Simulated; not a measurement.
**BaMoO3 (Pm-3m): how robust is the cRPA U?**

Wanted: the sensitivity and cost of U and J for BaMoO3 (Pm-3m).

Main program and level: unnamed code; constrained RPA on LDA, plane waves, PAW.

### 1. The starting structure

Symmetry: Pm-3m, No. 221, cubic system. Conventional cell: a = 4.048 Å, b = 4.048 Å, c = 4.048 Å, α = 90.00°, β = 90.00°, γ = 90.00°. Nearest to Ba lie 12 O at 2.86 Å. Mo has 6 O at 2.02 Å nearest. Nearest to O lie 2 Mo at 2.02 Å and 4 Ba at 2.86 Å. Farther neighbours and most contacts between anions are not listed.

Coordinates:

```cif
data_structure
_symmetry_space_group_name_H-M 'Pm-3m'
_symmetry_Int_Tables_number 221
_cell_length_a 4.0484
_cell_length_b 4.0484
_cell_length_c 4.0484
_cell_angle_alpha 90.000
_cell_angle_beta 90.000
_cell_angle_gamma 90.000
_cell_volume 66.35
loop_
_atom_site_label
_atom_site_type_symbol
_atom_site_symmetry_multiplicity
_atom_site_Wyckoff_symbol
_atom_site_fract_x
_atom_site_fract_y
_atom_site_fract_z
_atom_site_occupancy
Ba1 Ba 1 b 0.50000 0.50000 0.50000 1
Mo1 Mo 1 a 0.00000 0.00000 0.00000 1
O1 O 3 d 0.50000 0.00000 0.00000 1
```

The cell and positions are those that the Materials Project relaxed with its own functionals (PBE, PBE+U or r2SCAN), kept fixed. The program's search for lower electronic states was switched off, so nothing shows that the state found is the lowest. Spin-orbit coupling is left out unless a step names it. The default PAW set here is soft_2. Its files were made with PBE.

### 2. Base: Mo t2g, bands v1 to c2, 6×6×6 mesh, medium accuracy

Constrained RPA screens the interaction with every transition except those inside the target bands, which a later many-body model would treat itself.

input.yaml

```yaml
crystal:
  lattice:
    - [0.0, -4.04839936, 0.0]
    - [-4.04839936, 0.0, 0.0]
    - [0.0, 0.0, -4.04839936]
  atoms:
    - { symbol: Ba, position: [0.5, 0.5, 0.5] }
    - { symbol: Mo, position: [0.0, 0.0, 0.0] }
    - { symbol: O, position: [0.0, 0.5, 0.0] }
    - { symbol: O, position: [0.0, 0.0, 0.5] }
    - { symbol: O, position: [0.5, 0.0, 0.0] }
kpoints:
  mp_grid: { grid: [6, 6, 6] }
hamiltonian:
  xc: lda
scf:
  occupations: { method: gaussian, width: 0.08 }
  n_extra_bands: 19
  max_iter: 150
  lower_state_search: "off"
output:
  crpa:
    kmesh: [6, 6, 6]
    target_bands: [v1, c2]
    projections: [{ species: Mo, l: d, shell: 4, orbitals: [dxz, dyz, dxy] }]
  local_orbitals:
    kmesh: [6, 6, 6]
    orbitals: [{ species: Mo, l: d, shell: 4, orbitals: [dxz, dyz, dxy] }]
    window: { bands: [v1, c2] }
    seedname: lo
```

Started as:

```bash
$ dft run input.yaml --threads 4 --pin off --max-ram 14745MiB --backend cpu --events-out ev --progress --plain --runs-dir out
```

Numbers of over 12 decimals in the logs are rounded to 6 here.

The program printed:

```text
scf.n_extra_bands = 19 over 21 filled bands (N_el = 42.0): the run solves 40 bands
Engine: dft, aarch64-unknown-linux-gnu
Pseudopotentials: kind: paw
Pseudopotential: Ba, paw, valence charge 10, recommended cutoff 420 eV (normal), Ba.paw
Pseudopotential: Mo, paw, valence charge 14, recommended cutoff 420 eV (normal), Mo.paw
Pseudopotential: O, paw, valence charge 6, recommended cutoff 420 eV (normal), O.paw
Functional definition: SPW92
  exchange = slater_x
  correlation = pw_c
Crystal: 5 atoms, lattice volume = 66.351 Å³
Basis set: ecut = 420 eV, 1309 PW (Γ)
Bands: 40, of which v1, the nominal top of the filled ones, is band 21 counted from 1 (20 counted from 0)
Symmetry: 48 space group operations
Space group: Pm-3m (ITA 221), of the structure as read, at distance tolerance 4.0e-5 Å
k-points: 20 of 216
Non-local potential: Ba, projectors of the file, l = 0: 3, l = 1: 2, l = 2: 2, l = 3: 2
Non-local potential: Mo, projectors of the file, l = 0: 3, l = 1: 2, l = 2: 2, l = 3: 1
Non-local potential: O, projectors of the file, l = 0: 2, l = 1: 2, l = 2: 1
PAW form: soft (Blöchl's): semilocal exchange-correlation on the pseudo side does not see the compensation charge
PAW frozen core: Ba, regenerated for the run's functional, and the local potential with it (the file was generated under x = pbe(κ = 0.804, μ = 0.219515), c = pbe(β = 0.066725))
PAW frozen core: Mo, regenerated for the run's functional, and the local potential with it (the file was generated under x = pbe(κ = 0.804, μ = 0.219515), c = pbe(β = 0.066725))
PAW frozen core: O, regenerated for the run's functional, and the local potential with it (the file was generated under x = pbe(κ = 0.804, μ = 0.219515), c = pbe(β = 0.066725))
PAW one-centre angular grid: Ba, 194 points (default); XC on 64 Gauss nodes
PAW one-centre angular grid: Mo, 590 points (default); XC on 64 Gauss nodes
PAW one-centre angular grid: O, 110 points (default); XC on 64 Gauss nodes
Initial density: superposition of atomic densities (neutral atoms: chi_scale 0, normalization atom), corrected by the library's trained network
Initial wavefunctions: pseudopotential atomic-orbital guess
Functional: x = slater, c = lda
SCF iter   1: F=—  HF=-12293.453864 eV  |F-HF|=—  |Δ(HF+E_count)|=         —  Δρ=1.45e-2  dr2=1.20e-1  ethr=1.77e-3  ⟨swp⟩=6.2  Hψ=3981  notcnv=0  defer=158
preconditioner: auto → Kerker (q_TF=auto, 2.528 Å⁻¹)  [metal: Δε(μ)=0.038 eV  Ē_g=15.499 eV  σ=0.080 eV  W_gap=0.25  n_scr=18 (ndim 8)  ℏωp=25.8 eV  f_vac=0.000  D(μ)=4.92/eV (n_scr^D=56)]
SCF iter   2: F=—  HF=-12293.430861 eV  |F-HF|=—  |Δ(HF+E_count)|=   2.30e-2  Δρ=7.33e-3  dr2=3.56e-2  ethr=2.85e-4  ⟨swp⟩=1.4  Hψ=980  notcnv=0  defer=211
[...]
SCF 1 converged in 7 iterations: F = -12293.421925 eV  dr2 = 1.26e-8
[...]
NSCF: frozen V_eff on 23 k-points
NSCF: frozen V_eff on 20 k-points
[...]
cRPA screening: q 1/216
cRPA screening: q 2/216
cRPA screening: q 8/216 (q-point 3)
cRPA screening: q 14/216 (q-point 4)
cRPA screening: q 17/216 (q-point 8)
cRPA screening: q 29/216 (q-point 9)
cRPA screening: q 53/216 (q-point 10)
cRPA screening: q 65/216 (q-point 15)
cRPA screening: q 77/216 (q-point 16)
cRPA screening: q 89/216 (q-point 22)
[...]
cRPA screening: q 190/216 (q-point 87)
cRPA screening: q 198/216 (q-point 88)
cRPA screening: q 210/216 (q-point 94)
cRPA screening: q 216/216 (q-point 130)
SCF converged after 7 iterations
Free energy (F): -12293.421925 eV
Harris-Foulkes:  -12293.421925 eV  (|F-HF|=2.76e-9)
Internal energy: -12293.407500 eV  (E = F + TS)
E sigma→0 (E₀):  -12293.414712 eV
Entropy (-TS):   -0.014425 eV (-2.885 meV/atom)
Fermi energy:    13.943829 eV
--- Per-component energies (eV) ---
  E_band       = -111.399373
  E_kinetic    = 1131.754184
  E_local      = -2354.125820  (includes V_loc(G=0)·N_el)
  E_nonlocal   = 355.956989
  E_hartree    = 847.479128
  E_xc         = -567.743584
  E_vxc        = -645.404069  (∫ρ·V_xc dr)
  E_paw        = -8587.172117  (= ΣΔE_a)
  E_vpaw       = -294.545582  (= ΣTr[D̂ρ^β])
  E_aug_tail   = 0.007550  (compensation charges beyond the density's cutoff)
  E_ewald      = -3120.609927
  E_core_change = 1.046096  (= ΣΔE_core)
  E_smearing   = -0.014425  (= −TS)
  E_closure    = 0.000000  (closes the sum)
  Σ components = -12293.421925   (vs F -12293.421925, Δ=0.00e0)
--- Band table (eV; the first three rows and the last of 20) ---
  k-point 0: bands = [... 17 lower, 10.3456, 10.3456, 10.3456, 11.9419, 11.9419, 11.9419, 15.3754, 15.3754, ... 15 higher]
  k-point 1: bands = [... 17 lower, 9.7128, 10.1538, 10.1538, 11.9812, 12.6901, 12.6901, 15.3785, 16.2215, ... 15 higher]
  k-point 2: bands = [... 17 lower, 8.9880, 9.9387, 9.9387, 12.0629, 13.8813, 13.8813, 15.3830, 17.1829, ... 15 higher]
  k-point 19: bands = [... 17 lower, 10.6151, 10.6151, 10.6151, 15.5015, 15.5015, 15.5015, 17.3221, 17.3221, ... 15 higher]
--- cRPA (band scheme, projected local orbitals): target bands 21..23 (1-based), 3 Wannier function(s), 6×6×6 mesh, 46 bands' worth read of 51 solved, ecut_chi 136.0 eV, v(q+G=0) probe_charge, pair densities all_electron ---
  bands read: the sum over 46 bands ends inside a degenerate multiplet in 7 slots, whose members it reads at an even weight; the widest, k=129: bands 46 to 48 (counted from 1) at 1/3 each
  χ-basis size per q: N_G = 230..280
  window electrons = 2.0000, filled by tetrahedron_uncorrected; constrained ε̄⁻¹(q = 0, 0) head = 0.193309; min gauge Gram eig = 0.6034
  Kanamori averages over each shell's own Wannier functions (sites counted from 0, functions from 1):
    Site 1, 4D, 3 of 5 d orbitals (Wannier functions 1, 2, 3; wannier90's mr 2, 3, 5):
      screened: U = 2.8356 eV, U' = 2.2409 eV, J = 0.2841 eV
      screened, to within: U = 4.0e-3 eV, U' = 4.0e-3 eV, J = 4.6e-4 eV
      bare: V = 11.4675 eV, V' = 10.5728 eV, J = 0.3981 eV
  Hermiticity witness max|P − P†| over intra, direct and exchange elements: 1.78e-15 eV (screened), 5.38e-24 eV (bare)
  Reality witness max|Im| over intra, direct and exchange elements: 7.38e-20 eV (screened), 3.58e-19 eV (bare)
```

Wall time 5.8 min (4 threads of Arm Neoverse N1, shared host); peak memory 0.79 GiB.

Numbers from this step:

| Quantity | Value |
| --- | --- |
| U | 2.836 eV |
| U prime (inter-orbital) | 2.241 eV |
| J | 0.2841 eV |
| bare V | 11.47 eV |
| bare J | 0.3981 eV |
| stated bound on U | 0.003905 eV |
| U over bare V | 0.2473 |
| electrons in the window | 2.000 |
| head of the constrained inverse dielectric matrix | 0.1933 |
| least eigenvalue of the projection's overlap | 0.6034 |
| target functions | 3 |
| bands in the sums | 46 |
| r.m.s. miss of the model bands | 0.003317 eV |
| width of the target bands | 3.560 eV |
| weight of the projected orbitals in the window | 0.7225 |

On the Mo t2g shell, screening brings the on-site interaction from 11.5 eV down to U = 2.84 eV.

### 3. Changed: 4×4×4 mesh

input.yaml, the sections that differ from step 2:

```yaml
output:
  crpa:
    kmesh: [4, 4, 4]
    target_bands: [v1, c2]
    projections: [{ species: Mo, l: d, shell: 4, orbitals: [dxz, dyz, dxy] }]
# crystal, kpoints, hamiltonian, scf: as in step 2
```

The program printed:

```text
[...]
Crystal: 5 atoms, lattice volume = 66.351 Å³
Basis set: ecut = 420 eV, 1309 PW (Γ)
Bands: 40, of which v1, the nominal top of the filled ones, is band 21 counted from 1 (20 counted from 0)
Symmetry: 48 space group operations
[...]
k-points: 20 of 216
[...]
SCF iter   1: F=—  HF=-12293.453864 eV  |F-HF|=—  |Δ(HF+E_count)|=         —  Δρ=1.45e-2  dr2=1.20e-1  ethr=1.77e-3  ⟨swp⟩=6.2  Hψ=3981  notcnv=0  defer=158
[...]
SCF iter   7: F=-12293.421925 eV  HF=-12293.421925 eV  |F-HF|=2.76e-9  |Δ(HF+E_count)|=   1.52e-7  Δρ=4.08e-6  dr2=1.26e-8  ethr=2.38e-10  ⟨swp⟩=11.2  Hψ=4353  notcnv=0
SCF 1 converged in 7 iterations: F = -12293.421925 eV  dr2 = 1.26e-8
[...]
NSCF: frozen V_eff on 10 k-points
[...]
cRPA screening: q 1/64
cRPA screening: q 2/64
cRPA screening: q 8/64 (q-point 3)
cRPA screening: q 11/64 (q-point 6)
cRPA screening: q 23/64 (q-point 7)
cRPA screening: q 35/64 (q-point 11)
cRPA screening: q 38/64 (q-point 22)
cRPA screening: q 46/64 (q-point 23)
cRPA screening: q 58/64 (q-point 27)
cRPA screening: q 64/64 (q-point 43)
SCF converged after 7 iterations
Free energy (F): -12293.421925 eV
[...]
Internal energy: -12293.407500 eV  (E = F + TS)
E sigma→0 (E₀):  -12293.414712 eV
Entropy (-TS):   -0.014425 eV (-2.885 meV/atom)
Fermi energy:    13.943829 eV
[...]
--- Band table (eV; the first three rows and the last of 20) ---
  k-point 0: bands = [... 17 lower, 10.3456, 10.3456, 10.3456, 11.9419, 11.9419, 11.9419, 15.3754, 15.3754, ... 15 higher]
  k-point 1: bands = [... 17 lower, 9.7128, 10.1538, 10.1538, 11.9812, 12.6901, 12.6901, 15.3785, 16.2215, ... 15 higher]
  k-point 2: bands = [... 17 lower, 8.9880, 9.9387, 9.9387, 12.0629, 13.8813, 13.8813, 15.3830, 17.1829, ... 15 higher]
  k-point 19: bands = [... 17 lower, 10.6151, 10.6151, 10.6151, 15.5015, 15.5015, 15.5015, 17.3221, 17.3221, ... 15 higher]
[...]
χ-basis size per q: N_G = 232..280
[...]
Site 1, 4D, 3 of 5 d orbitals (Wannier functions 1, 2, 3; wannier90's mr 2, 3, 5):
      screened: U = 2.8112 eV, U' = 2.2139 eV, J = 0.2853 eV
      screened, to within: U = 4.0e-3 eV, U' = 4.0e-3 eV, J = 4.9e-4 eV
      bare: V = 11.5330 eV, V' = 10.6347 eV, J = 0.4000 eV
[...]
```

It took 60 s on 4 threads; peak memory 0.56 GiB.

This step gave:

```yaml
u: 2.811 eV
u_prime_inter_orbital: 2.214 eV
j: 0.2853 eV
bare_v: 11.53 eV
bare_j: 0.4000 eV
stated_bound_on_u: 0.003940 eV
u_over_bare_v: 0.2438
electrons_in_the_window: 2.000
head_of_the_constrained_inverse_dielectric_matrix: 0.1817
least_eigenvalue_of_the_projection_s_overlap: 0.6034
target_functions: 3
bands_in_the_sums: 46
width_of_the_target_bands: 3.560 eV
weight_of_the_projected_orbitals_in_the_window: 0.7225
```

On the Mo t2g shell, screening brings the on-site interaction from 11.5 eV down to U = 2.81 eV.

### 4. Changed: 2×2×2 mesh

Edit input.yaml of step 3 so:

```diff
@@ -22,3 +22,3 @@
   crpa:
-    kmesh: [4, 4, 4]
+    kmesh: [2, 2, 2]
     target_bands: [v1, c2]
```

The program printed:

```text
[...]
Crystal: 5 atoms, lattice volume = 66.351 Å³
Basis set: ecut = 420 eV, 1309 PW (Γ)
Bands: 40, of which v1, the nominal top of the filled ones, is band 21 counted from 1 (20 counted from 0)
Symmetry: 48 space group operations
[...]
k-points: 20 of 216
[...]
k-point 19: bands = [... 17 lower, 10.6151, 10.6151, 10.6151, 15.5015, 15.5015, 15.5015, 17.3221, 17.3221, ... 15 higher]
[...]
χ-basis size per q: N_G = 232..280
[...]
Site 1, 4D, 3 of 5 d orbitals (Wannier functions 1, 2, 3; wannier90's mr 2, 3, 5):
      screened: U = 3.0877 eV, U' = 2.4343 eV, J = 0.3120 eV
      screened, to within: U = 5.8e-3 eV, U' = 5.8e-3 eV, J = 7.0e-4 eV
      bare: V = 12.3522 eV, V' = 11.3926 eV, J = 0.4340 eV
[...]
[key lines of the parts left out:]
SCF converged after 7 iterations
Free energy (F): -12293.421925 eV
Fermi energy:    13.943829 eV
```

Run time: 9.6 s. Hardware: 4 threads; peak memory 0.49 GiB; 33 s of CPU time.

This step gave:

- U: 3.088 eV
- U prime (inter-orbital): 2.434 eV
- J: 0.3120 eV
- bare V: 12.35 eV
- bare J: 0.4340 eV
- stated bound on U: 0.005773 eV
- U over bare V: 0.2500
- electrons in the window: 2.000
- head of the constrained inverse dielectric matrix: 0.1566
- least eigenvalue of the projection's overlap: 0.6034
- target functions: 3
- bands in the sums: 46
- width of the target bands: 3.560 eV
- weight of the projected orbitals in the window: 0.7225

On the Mo t2g shell, screening brings the on-site interaction from 12.4 eV down to U = 3.09 eV.

### 5. Changed: sums over states

Edit input.yaml of step 4 so:

```diff
@@ -22,4 +22,7 @@
   crpa:
-    kmesh: [2, 2, 2]
+    kmesh: [6, 6, 6]
     target_bands: [v1, c2]
     projections: [{ species: Mo, l: d, shell: 4, orbitals: [dxz, dyz, dxy] }]
+    accuracy: sum_over_states
+    n_empty_bands: 21
+    ecut_chi: 136
```

The program printed:

```text
[...]
Crystal: 5 atoms, lattice volume = 66.351 Å³
Basis set: ecut = 420 eV, 1309 PW (Γ)
Bands: 40, of which v1, the nominal top of the filled ones, is band 21 counted from 1 (20 counted from 0)
Symmetry: 48 space group operations
[...]
k-points: 20 of 216
[...]
χ-basis size per q: N_G = 230..280
[...]
U and J over all bands: no bound (output.crpa.accuracy: sum_over_states); those below are of the sums over the bands read on the sphere of ecut_chi, with what the atoms add
[...]
Site 1, 4D, 3 of 5 d orbitals (Wannier functions 1, 2, 3; wannier90's mr 2, 3, 5):
      screened: U = 3.0860 eV, U' = 2.4055 eV, J = 0.3222 eV
      bare: V = 11.4675 eV, V' = 10.5728 eV, J = 0.3981 eV
[...]
[key lines of the parts left out:]
SCF converged after 7 iterations
Free energy (F): -12293.421925 eV
Fermi energy:    13.943829 eV
```

Elapsed: 30 s, on 4 threads; peak memory 0.66 GiB; 1.7 min of CPU time.

This variant gives U = 3.09 eV against 2.84 eV. It is a finite sum over empty states with no bound on its error and stays out of the table below.

### 6. Changed: accuracy low

Edit input.yaml of step 5 so:

```diff
@@ -25,4 +25,2 @@
     projections: [{ species: Mo, l: d, shell: 4, orbitals: [dxz, dyz, dxy] }]
-    accuracy: sum_over_states
-    n_empty_bands: 21
-    ecut_chi: 136
+    accuracy: low
```

The program printed:

```text
[...]
Crystal: 5 atoms, lattice volume = 66.351 Å³
Basis set: ecut = 420 eV, 1309 PW (Γ)
Bands: 40, of which v1, the nominal top of the filled ones, is band 21 counted from 1 (20 counted from 0)
Symmetry: 48 space group operations
[...]
k-points: 20 of 216
[...]
k-point 19: bands = [... 17 lower, 10.6151, 10.6151, 10.6151, 15.5015, 15.5015, 15.5015, 17.3221, 17.3221, ... 15 higher]
[...]
χ-basis size per q: N_G = 230..280
[...]
Site 1, 4D, 3 of 5 d orbitals (Wannier functions 1, 2, 3; wannier90's mr 2, 3, 5):
      screened: U = 2.8074 eV, U' = 2.2178 eV, J = 0.2821 eV
      screened, to within: U = 8.7e-2 eV, U' = 8.7e-2 eV, J = 8.5e-3 eV
      bare: V = 11.4675 eV, V' = 10.5728 eV, J = 0.3981 eV
[...]
[key lines of the parts left out:]
SCF converged after 7 iterations
Free energy (F): -12293.421925 eV
Fermi energy:    13.943829 eV
```

Wall time 2.5 min (4 threads); peak memory 0.73 GiB; 9.7 min of CPU time.

Numbers from this step:

```
U                                                 : 2.807 eV
U prime (inter-orbital)                           : 2.218 eV
J                                                 : 0.2821 eV
bare V                                            : 11.47 eV
bare J                                            : 0.3981 eV
stated bound on U                                 : 0.08616 eV
U over bare V                                     : 0.2448
electrons in the window                           : 2.000
head of the constrained inverse dielectric matrix : 0.1933
least eigenvalue of the projection's overlap      : 0.6034
target functions                                  : 3
bands in the sums                                 : 46
width of the target bands                         : 3.560 eV
weight of the projected orbitals in the window    : 0.7225
```

On the Mo t2g shell, screening brings the on-site interaction from 11.5 eV down to U = 2.81 eV.

(Part 1 of 2 ends here.)

[Paths, hosts, dates, memory and timing lines, banners, echoed tables and standing remarks are left out of the program output.]

[Logs are printed without paths, hosts, clocks, repeated set-up lines and the standing remarks that a program may print on its own settings, such as how far it seeks lower states.]

[Runs of the session that timed out or met a known fault of the program may be left out.]

[Hosts, paths, dates, database ids (printed as entryN), source tags and the programs' standing remarks are cut or masked in the printed files.]
